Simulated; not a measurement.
# Rb2S3 (Cmc2_1) (80 atoms) under strain, part 2 of 3

Aim: relax Rb2S3 (Cmc2_1) (80 atoms), then change its volume and shape to read moduli from the stress.

Kohn-Sham DFT, RPBE, PAW (set soft_2), plane waves.

The cell: 32 Rb and 48 S. Sampling is at Γ alone.

So far. Step 2 (Single point at the start): The r.m.s. force at the start is 0.56 eV/Å. Step 3 (Cell and atoms relaxed): The relaxation converged after 4 steps, with a largest force component of 0.015 eV/Å.

### 4. Single point at the relaxed geometry

One more single point at the end of the walk gives the fuller output and checks the residual forces.

The input, input.yaml:

```yaml
crystal:
  lattice:
    - [15.70021, 0.00206, 0.00146]
    - [0.00143, 10.92166, 0.00024]
    - [0.00151, 0.00037, 16.85307]
  atoms:
    - { symbol: Rb, position: [0.25058, 0.91946, 0.15426] }
    - { symbol: Rb, position: [0.25065, 0.08219, 0.40419] }
    - { symbol: Rb, position: [0.00051, 0.41967, 0.15445] }
    - { symbol: Rb, position: [0.00037, 0.58235, 0.40412] }
    - { symbol: Rb, position: [0.25032, 0.39336, 0.01997] }
    - { symbol: Rb, position: [0.25049, 0.60804, 0.26979] }
    [... 68 atom lines left out ...]
    - { symbol: S, position: [0.85986, 0.34411, 0.82485] }
    - { symbol: S, position: [0.64064, 0.65724, 0.57469] }
    - { symbol: S, position: [0.75013, 0.69861, 0.50683] }
    - { symbol: S, position: [0.75066, 0.30287, 0.75659] }
    - { symbol: S, position: [0.50081, 0.19851, 0.50636] }
    - { symbol: S, position: [0.5004, 0.80304, 0.75647] }
kpoints:
  mp_grid: { grid: [1, 1, 1] }
hamiltonian:
  xc: rpbe
scf:
  occupations: { method: gaussian, width: 0.05 }
output:
  forces: true
  stress: true
  populations: true
  dos:
    method: { smearing: { sigma: 0.08 } }
    de: 0.1
    projected: { site_lists: { Rb: [Rb], S: [S] } }
  eigenvalues: true
  write_density: true
  write_potential: true
  volumetric_format: npy
```

Run with:

```sh
$ dft run input.yaml --threads 4 --pin off --max-ram 8192MiB --backend cpu --events-out ev --progress --plain --runs-dir out
```

Numbers of over 12 decimals in the logs are rounded to 6 here.

The program printed:

```text
[...]
Crystal: 80 atoms, lattice volume = 2889.836 Å³
Basis set: ecut = 420 eV, 56441 PW (Γ), exchange–correlation on 216×150×240 points (8 copies of the dense FFT grid, shifted against one another)
Bands: 368, of which v1, the nominal top of the filled ones, is band 288 counted from 1 (287 counted from 0)
Symmetry: 1 space group operations
[...]
k-points: 1
[...]
SCF iter   1: F=—  HF=-148302.028004 eV  |F-HF|=—  |Δ(HF+E_count)|=         —  Δρ=2.82e-3  dr2=3.74e-1  ethr=1.77e-3  ⟨swp⟩=6.0  Hψ=1599  notcnv=0  defer=40
[...]
SCF iter   9: F=-148302.018279 eV  HF=-148302.018279 eV  |F-HF|=1.32e-8  |Δ(HF+E_count)|=   7.80e-8  Δρ=3.40e-7  dr2=6.15e-9  ethr=1.74e-11  ⟨swp⟩=9.0  Hψ=2311  notcnv=0
SCF 1 converged in 9 iterations: F = -148302.018279 eV  dr2 = 6.15e-9
[...]
SCF converged after 9 iterations
Free energy (F): -148302.018279 eV
[...]
Internal energy: -148302.018279 eV  (E = F + TS)
E sigma→0 (E₀):  -148302.018279 eV
Fermi energy:    4.129121 eV
[...]
--- Forces (eV/Å), atoms counted from 1 ---
  atom   1  Rb    -0.00140340    -0.00291044    -0.00484359
  atom   2  Rb    -0.00053562     0.00190910    -0.00254790
  atom   3  Rb    -0.00025357    -0.00674809    -0.00569966
  atom   4  Rb     0.00058698     0.00039535     0.00031985
  atom   5  Rb     0.00020724     0.00041592    -0.00411938
  atom   6  Rb     0.00026416    -0.00125642     0.00216950
  atom   7  Rb    -0.00083935     0.00061683    -0.00254815
  atom   8  Rb     0.00353425     0.00388137     0.00168630
  atom   9  S     -0.00730096    -0.00194401     0.00256913
  atom  10  S      0.00536028     0.00125655    -0.00437326
  atom  11  S     -0.00749544     0.00545668     0.00115893
  atom  12  S      0.00593754    -0.00213070     0.00434108
  atom  13  S     -0.00970677    -0.00260574     0.00082613
  atom  14  S      0.00329830     0.00493798    -0.00451165
[...]
atom  79  S     -0.00202191    -0.00256611     0.00596545
  atom  80  S      0.00085751     0.00009709     0.00315424
  max |Σ_I F_I| component: 1.14e-4 eV/Å
--- Stress (GPa, compression-positive) ---
       -0.029889      -0.001183      -0.000666
       -0.001183      -0.015629       0.000113
       -0.000666       0.000113       0.013339
  P = ⅓ Tr σ = -0.0107 GPa (-0.107 kbar)
--- Band table (eV) ---
[...]
--- Löwdin populations: 80 sites ---
  site symbol       q [e]
     0     Rb      8.2170
     1     Rb      8.2172
     2     Rb      8.2168
[...]
79      S      6.0174
  spilling = 0.007742 (of n_electrons = 576.000000)
```

It took 28 s on 4 threads of Intel Xeon Platinum 8488C (Sapphire Rapids), shared host; peak memory 3.2 GiB.

The run gave:

```
free energy                                      : -148302.0183 eV
free energy per atom                             : -1853.7752 eV/atom
SCF cycles                                       : 9
pressure                                         : -0.01073 GPa
r.m.s. force component                           : 0.00451 eV/Å
longest force                                    : 0.01547 eV/Å
Fermi energy                                     : 4.129 eV
gap (highest filled to lowest empty level) : 1.413 eV
spilling of the projection                       : 0.007742
```

Löwdin charges by element and coordination (they lack the spilled electrons, 0.056 e an atom on average):

```
element  coordination  atoms  mean charge (e)  spread    least     most
     Rb           all     32            0.771  0.0115    0.760    0.783
      S           all     48           -0.421   0.285   -0.624  -0.0174
      S             4     16          -0.0178  3.0e-4  -0.0182  -0.0174
      S             7     32           -0.623  3.0e-4   -0.624   -0.623
```

Density of states as counts of states in windows of 1 eV (from the Fermi level), total and the larger projections:

```
from (eV)  to (eV)  total   S p  Rb s   S s   Rb p
      -14      -13    2.8   0.4   0.1   2.0    0.3
      -13      -12   95.9   5.0   0.8  23.1   66.7
      -12      -11  125.3   1.0   0.3   1.9  122.1
      -11      -10   32.0   3.5   0.6  26.8    1.1
      -10       -6    0.0   0.0   0.0   0.0    0.0
       -6       -5   36.5  31.9   0.5   3.5    0.1
       -5       -4   59.5  54.6   1.6   2.0    0.6
       -4       -3    0.0   0.0   0.0   0.0    0.0
       -3       -2   75.7  70.5   2.2   1.1    0.4
       -2       -1   20.6  20.1   0.1   0.1    0.1
       -1        0   31.7  30.0   0.6   0.1    0.1
        0        1    3.8   2.6   0.4   0.5    0.0
        1        2   30.4  20.5   3.4   3.5    0.0
        2        3   37.2  24.2   5.5   2.4    0.1
        3        4   43.2   4.6  20.8   0.7    0.2
```

The curve was stored every 0.10 eV, coarse against its broadening of 0.08 eV, so these counts are rough.

Between -26 and -14 eV lie 32 more states.

The stored curve holds about 512 of the 576 electrons; the rest, give or take the few that broadening carries across the Fermi level, lie in deeper levels below its range.

The levels nearest the highest filled one (over half full), pooled over k-points and spins:

```
level less the highest filled one (eV)  occupation
                               -0.0839           2
                                -0.083           2
                               -0.0819           2
                               -0.0468           2
                                -0.001           2
                                     0           2
                                  1.41           0
                                  1.62           0
                                  1.92           0
                                  1.92           0
                                  1.95           0
                                  1.95           0
```

Electrostatic potential energy in the bc plane at fractional x = 0.000, with atoms of Rb and S within 0.2 Å of it. With pseudopotentials it is smooth inside the atoms' cores, unlike the true potential.

Ten even steps from '0' (-99 eV) to '9' (7 eV), each cell a mean:
```
9999876789999999998999999976689
9999999999999998622479999999999
9999999999999998510269999999999
9999999999999999887899999999999
9853479999999999999999998789999
9610058999999999999999966668999
9876689999999899999999987679999
9999999999862247999999999999999
9999999999850027999999999999999
9999999999988789999999999999999
9999987899999999999999999864468
9999766679999999999999999720037
9999876789999999998999999976679
9999999999999998632479999999999
9999999999999998500269999999999
9999999999999999887899999999999
9853479999999999999999998789999
9610058999999999999999966668999
9876689999999899999999987679999
9999999999862247999999999999999
9999999999850027999999999999999
9999999999988789999999999999999
9999987899999999999999999864468
9999766679999999999999999720027
```
Columns run along b (10.9 Å; values clipped at the 3rd and 97th percentile), rows up along c (16.9 Å). Atoms in or near the plane, at fractional coordinates: Rb at (0.42, 0.15), Rb at (0.58, 0.40), Rb at (0.89, 0.02), Rb at (0.11, 0.27), S at (0.20, 0.01), S at (0.80, 0.26), Rb at (0.42, 0.65), Rb at (0.58, 0.90), Rb at (0.89, 0.52), Rb at (0.11, 0.77), S at (0.20, 0.51), S at (0.80, 0.76).

Valence density in the bc plane at fractional x = 0.000, with atoms of Rb and S within 0.2 Å of it. It is the smooth field of the valence electrons, not physical close to the nuclei.

Ten even steps from '_' (0.0 e/Å³) to '@' (2.0 e/Å³), each cell a mean:
```
______..--++====--..______________..::..__________..==****==..
__________....________________::**@@%%%%==..__________________
______________________________::##@@%%@@**..__________________
______..________________________::--==--..____________________
..--##%%##==..______________________________..::----::..______
..**@@##@@%%::____________________________..--++--::++--..____
__::==**++--..__________..::..______________::====++++::..____
____________________::**@@%%%%==..______________......________
____________________--%%@@%%@@++..____________________________
______________________::--==--..______________________....____
________..::----..________________________________::**%%%%**::
______::====::++++::____________________________..==@@%%%%@@==
______..==++====--..______________......__________..==****==..
__________....________________::**@@%%%%==..__________________
______________________________::##@@%%@@**..__________________
______..________________________::--==--..____________________
..--##%%##==..______________________________..::----::..______
::**@@##@@%%::____________________________..--++--::++--..____
__::++**++--..__________..::..______________::====++++::..____
____________________::**@@%%%%==..______________......________
____________________::##@@%%@@++..____________________________
______________________::--==--..______________________________
________..::----::________________________________::**%%%%**::
..____::====::++++::____________________________..==@@%%%%@@==
```
Columns run along b (10.9 Å), rows up along c (16.9 Å). Atoms in or near the plane, at fractional coordinates: Rb at (0.42, 0.15), Rb at (0.58, 0.40), Rb at (0.89, 0.02), Rb at (0.11, 0.27), S at (0.20, 0.01), S at (0.80, 0.26), Rb at (0.42, 0.65), Rb at (0.58, 0.90), Rb at (0.89, 0.52), Rb at (0.11, 0.77), S at (0.20, 0.51), S at (0.80, 0.76).

The highest filled and lowest empty levels differ by 1.41 eV at Γ alone; the mesh holds the band edges only if they fold onto it, so the gap at this level can be narrower or closed, while semilocal functionals tend to narrow gaps against experiment. Mean Löwdin charges: Rb +0.77, S -0.42 e (they miss 0.77 % of the electrons, so they add up to more than the cell's charge). The largest share in the top eV of filled states is S p (98 % of the projected weight), and in the lowest eV of empty states S p (76 % of the projected weight).

### 5. Volume -3 %

The relaxed cell is scaled evenly and the atoms are relaxed again; the stress at the end gives one point of P(V).

input.yaml, the sections that differ from step 4:

```yaml
crystal:
  lattice:
    - [15.54161, 0.00204, 0.00145]
    - [0.00142, 10.81133, 0.00024]
    - [0.00149, 0.00037, 16.68283]
  atoms:
    [... the 80 atom lines of step 4 ...]
output:
  forces: true
  eigenvalues: true
  stress: true
relax:
  f_tol: 0.05
  max_steps: 70
# kpoints, hamiltonian, scf: as in step 4
```

The program printed:

```text
Warning: output.stress: scf.convergence.dr2_threshold = 1e-7 eV (the SCF's general default) is looser than the 8e-9 eV advised for a printed stress (1e-10 eV for each atom of the cell: 80). What an SCF threshold leaves in a stress goes as its square root, and in the free energy as the threshold itself, and one threshold admits the most on a small cell: [...]
[...]
Crystal: 80 atoms, lattice volume = 2803.140 Å³
Basis set: ecut = 420 eV, 54733 PW (Γ), exchange–correlation on 216×150×240 points (8 copies of the dense FFT grid, shifted against one another)
Bands: 368, of which v1, the nominal top of the filled ones, is band 288 counted from 1 (287 counted from 0)
Symmetry: 1 space group operations
[...]
k-points: 1
[...]
SCF iter   1: F=—  HF=-148301.842288 eV  |F-HF|=—  |Δ(HF+E_count)|=         —  Δρ=2.80e-3  dr2=3.36e-1  ethr=1.77e-3  ⟨swp⟩=6.0  Hψ=1602  notcnv=0  defer=37
[...]
SCF iter   5: F=—  HF=-148301.844179 eV  |F-HF|=—  |Δ(HF+E_count)|=   6.17e-4  Δρ=3.39e-5  dr2=6.20e-5  ethr=2.94e-8  ⟨swp⟩=2.0  Hψ=550  notcnv=0  defer=48
SCF iter   6: F=-148301.844220 eV  HF=-148301.844210 eV  |F-HF|=9.46e-6  |Δ(HF+E_count)|=   3.13e-5  Δρ=7.92e-6  dr2=2.49e-6  ethr=1.08e-8  ⟨swp⟩=22.0  Hψ=2390  notcnv=0
SCF 1 converged in 6 iterations: F = -148301.844220 eV  dr2 = 2.49e-6
[...]
relax step   1: F+E_penalty+E_count = -148301.84421979 eV  Δ(F+E_penalty+E_count) = +0.000e0 eV  max|allowed force component| = 3.136e-1 eV/Å  Δτ_max = 0.0000 Å  (6 SCF iters, dr2 threshold 6.25e-5 eV, accepted)
[...]
relax step   2: F+E_penalty+E_count = -148301.92335948 eV  Δ(F+E_penalty+E_count) = -7.914e-2 eV  max|allowed force component| = 8.468e-2 eV/Å  Δτ_max = 0.0164 Å  (5 SCF iters, dr2 threshold 6.15e-6 eV, accepted)
[...]
relax step   3: F+E_penalty+E_count = -148301.93483725 eV  Δ(F+E_penalty+E_count) = -1.148e-2 eV  max|allowed force component| = 2.706e-3 eV/Å  Δτ_max = 0.0220 Å  (7 SCF iters, accepted)
SCF converged after 7 iterations
Free energy (F): -148301.934837 eV
[...]
Internal energy: -148301.934837 eV  (E = F + TS)
E sigma→0 (E₀):  -148301.934837 eV
Fermi energy:    4.319286 eV
[...]
Σ components = -148301.934837   (vs F -148301.934837, Δ=0.00e0)
--- Forces (eV/Å), atoms counted from 1 ---
  atom   1  Rb    -0.00005677     0.00209165    -0.00074053
  atom   2  Rb    -0.00006297    -0.00234515    -0.00079430
  atom   3  Rb     0.00004480     0.00201471    -0.00082290
  atom   4  Rb     0.00006118    -0.00244331    -0.00048603
[...]
atom  80  S     -0.00003025    -0.00152118    -0.00129330
  max |Σ_I F_I| component: 7.68e-5 eV/Å
--- Stress (GPa, compression-positive) ---
        0.345268      -0.001418      -0.000877
       -0.001418       0.350357      -0.000326
       -0.000877      -0.000326       0.268461
  P = ⅓ Tr σ = 0.3214 GPa (3.214 kbar)
--- Band table (eV) ---
[...]
--- Relaxed structure (3 steps of the walk, 3 accepted, 0 SCFs on fresh bases) ---
  F+E_penalty+E_count = -148301.93483725 eV   max|allowed force component| = 2.706e-3 eV/Å
  atoms:
    - { symbol: Rb, position: [0.250424, 0.921476, 0.154857] }
    - { symbol: Rb, position: [0.250457, 0.079946, 0.404849] }
    - { symbol: Rb, position: [0.000435791, 0.421470, 0.154905] }
    - { symbol: Rb, position: [0.00040361, 0.579993, 0.404864] }
[...]
- { symbol: S, position: [0.500363, 0.801476, 0.756068] }
```

Elapsed: 45 s, on 4 threads; peak memory 3.1 GiB; 2.9 min of CPU time.

The program notes that the SCF threshold is loose for the stress.

The relaxation converged after 3 steps, 0.0906 eV below its start, with a largest force component of 0.0027 eV/Å.

Volume -3 %: the energy stands 0.0834 eV above that of the reference, at a pressure of 0.321 GPa.

### 6. Volume +3 %

The relaxed cell is scaled to another volume.

Input and log are left out; they have the form of those shown for this kind of step.

Run time: 55 s. Hardware: 4 threads of Intel Xeon Platinum 8488C (Sapphire Rapids), shared host; peak memory 3.2 GiB.

The relaxation converged after 3 steps, 0.0991 eV below its start, with a largest force component of 0.0048 eV/Å.

Volume +3 %: the energy stands 0.0684 eV above that of the reference, at a pressure of -0.257 GPa.

### 7. Volume -6 %

The relaxed cell is scaled to another volume.

Input and log are left out; they have the form of those shown for this kind of step.

It took 48 s on 4 threads of Intel Xeon Platinum 8488C (Sapphire Rapids), shared host; peak memory 3 GiB.

The relaxation converged after 3 steps, 0.394 eV below its start, with a largest force component of 0.0051 eV/Å.

Volume -6 %: the energy stands 0.355 eV above that of the reference, at a pressure of 0.699 GPa.

### 8. Volume +6 %

The relaxed cell is scaled to another volume.

input.yaml, the sections that differ from step 5:

```yaml
crystal:
  lattice:
    - [16.00814, 0.0021, 0.00149]
    - [0.00146, 11.13586, 0.00024]
    - [0.00154, 0.00038, 17.18361]
  atoms:
    [... the 80 atom lines of step 4 ...]
# kpoints, hamiltonian, scf, output, relax: as in step 5
```

The program printed:

```text
[...]
Crystal: 80 atoms, lattice volume = 3063.226 Å³
Basis set: ecut = 420 eV, 59901 PW (Γ), exchange–correlation on 216×150×240 points (8 copies of the dense FFT grid, shifted against one another)
Bands: 368, of which v1, the nominal top of the filled ones, is band 288 counted from 1 (287 counted from 0)
Symmetry: 1 space group operations
[...]
k-points: 1
[...]
SCF iter   1: F=—  HF=-148301.430048 eV  |F-HF|=—  |Δ(HF+E_count)|=         —  Δρ=2.87e-3  dr2=4.52e-1  ethr=1.77e-3  ⟨swp⟩=6.0  Hψ=1584  notcnv=0  defer=36
[...]
SCF iter   6: F=—  HF=-148301.392082 eV  |F-HF|=—  |Δ(HF+E_count)|=   1.99e-4  Δρ=9.31e-6  dr2=3.44e-6  ethr=1.09e-8  ⟨swp⟩=19.0  Hψ=2277  notcnv=0
SCF iter   7: F=-148301.392103 eV  HF=-148301.392102 eV  |F-HF|=1.09e-6  |Δ(HF+E_count)|=   2.07e-5  Δρ=2.65e-6  dr2=3.77e-7  ethr=5.97e-10  ⟨swp⟩=4.0  Hψ=1208  notcnv=0
SCF 1 converged in 7 iterations: F = -148301.392103 eV  dr2 = 3.77e-7
[...]
relax step   1: F+E_penalty+E_count = -148301.39210330 eV  Δ(F+E_penalty+E_count) = +0.000e0 eV  max|allowed force component| = 5.375e-1 eV/Å  Δτ_max = 0.0000 Å  (7 SCF iters, dr2 threshold 6.25e-5 eV, accepted)
[...]
relax step   2: F+E_penalty+E_count = -148301.67323068 eV  Δ(F+E_penalty+E_count) = -2.811e-1 eV  max|allowed force component| = 2.058e-1 eV/Å  Δτ_max = 0.0312 Å  (5 SCF iters, dr2 threshold 1.81e-5 eV, accepted)
[...]
relax step   3: F+E_penalty+E_count = -148301.75121441 eV  Δ(F+E_penalty+E_count) = -7.798e-2 eV  max|allowed force component| = 9.578e-3 eV/Å  Δτ_max = 0.0793 Å  (6 SCF iters, dr2 threshold 2.65e-6 eV, accepted)
[...]
relax step   4: F+E_penalty+E_count = -148301.75121521 eV  Δ(F+E_penalty+E_count) = -8.012e-7 eV  max|allowed force component| = 9.594e-3 eV/Å  Δτ_max = 0.0000 Å  (4 SCF iters, accepted)
SCF converged after 4 iterations
Free energy (F): -148301.751215 eV
[...]
Internal energy: -148301.751215 eV  (E = F + TS)
E sigma→0 (E₀):  -148301.751215 eV
Fermi energy:    3.786288 eV
[...]
Σ components = -148301.751215   (vs F -148301.751215, Δ=0.00e0)
--- Forces (eV/Å), atoms counted from 1 ---
  atom   1  Rb    -0.00022632    -0.00003847     0.00512675
  atom   2  Rb    -0.00008891    -0.00062644     0.00477898
  atom   3  Rb     0.00016387     0.00031326     0.00515645
  atom   4  Rb     0.00015466    -0.00083685     0.00522919
[...]
atom  80  S     -0.00006107     0.00930068     0.00779627
  max |Σ_I F_I| component: 2.95e-4 eV/Å
--- Stress (GPa, compression-positive) ---
       -0.518756      -0.000774      -0.000481
       -0.000774      -0.522063      -0.000253
       -0.000481      -0.000253      -0.367494
  P = ⅓ Tr σ = -0.4694 GPa (-4.694 kbar)
--- Band table (eV) ---
[...]
--- Relaxed structure (4 steps of the walk, 4 accepted, 0 SCFs on fresh bases) ---
  F+E_penalty+E_count = -148301.75121521 eV   max|allowed force component| = 9.594e-3 eV/Å
  atoms:
    - { symbol: Rb, position: [0.250446, 0.912682, 0.150809] }
    - { symbol: Rb, position: [0.250551, 0.088835, 0.400787] }
    - { symbol: Rb, position: [0.000393011, 0.412621, 0.150869] }
    - { symbol: Rb, position: [0.000345235, 0.588932, 0.400790] }
[...]
- { symbol: S, position: [0.500310, 0.806877, 0.757662] }
```

It took 65 s on 4 threads; peak memory 3.3 GiB.

The relaxation converged after 4 steps, 0.359 eV below its start, with a largest force component of 0.0096 eV/Å.

Volume +6 %: the energy stands 0.267 eV above that of the reference, at a pressure of -0.469 GPa.

[end of part 2 of 3]

[Logs are printed without paths, hosts, clocks, repeated set-up lines and the standing remarks that a program may print on its own settings, such as how far it seeks lower states.]

[Hosts, paths, dates, database ids (printed as entryN), source tags and the programs' standing remarks are cut or masked in the printed files.]
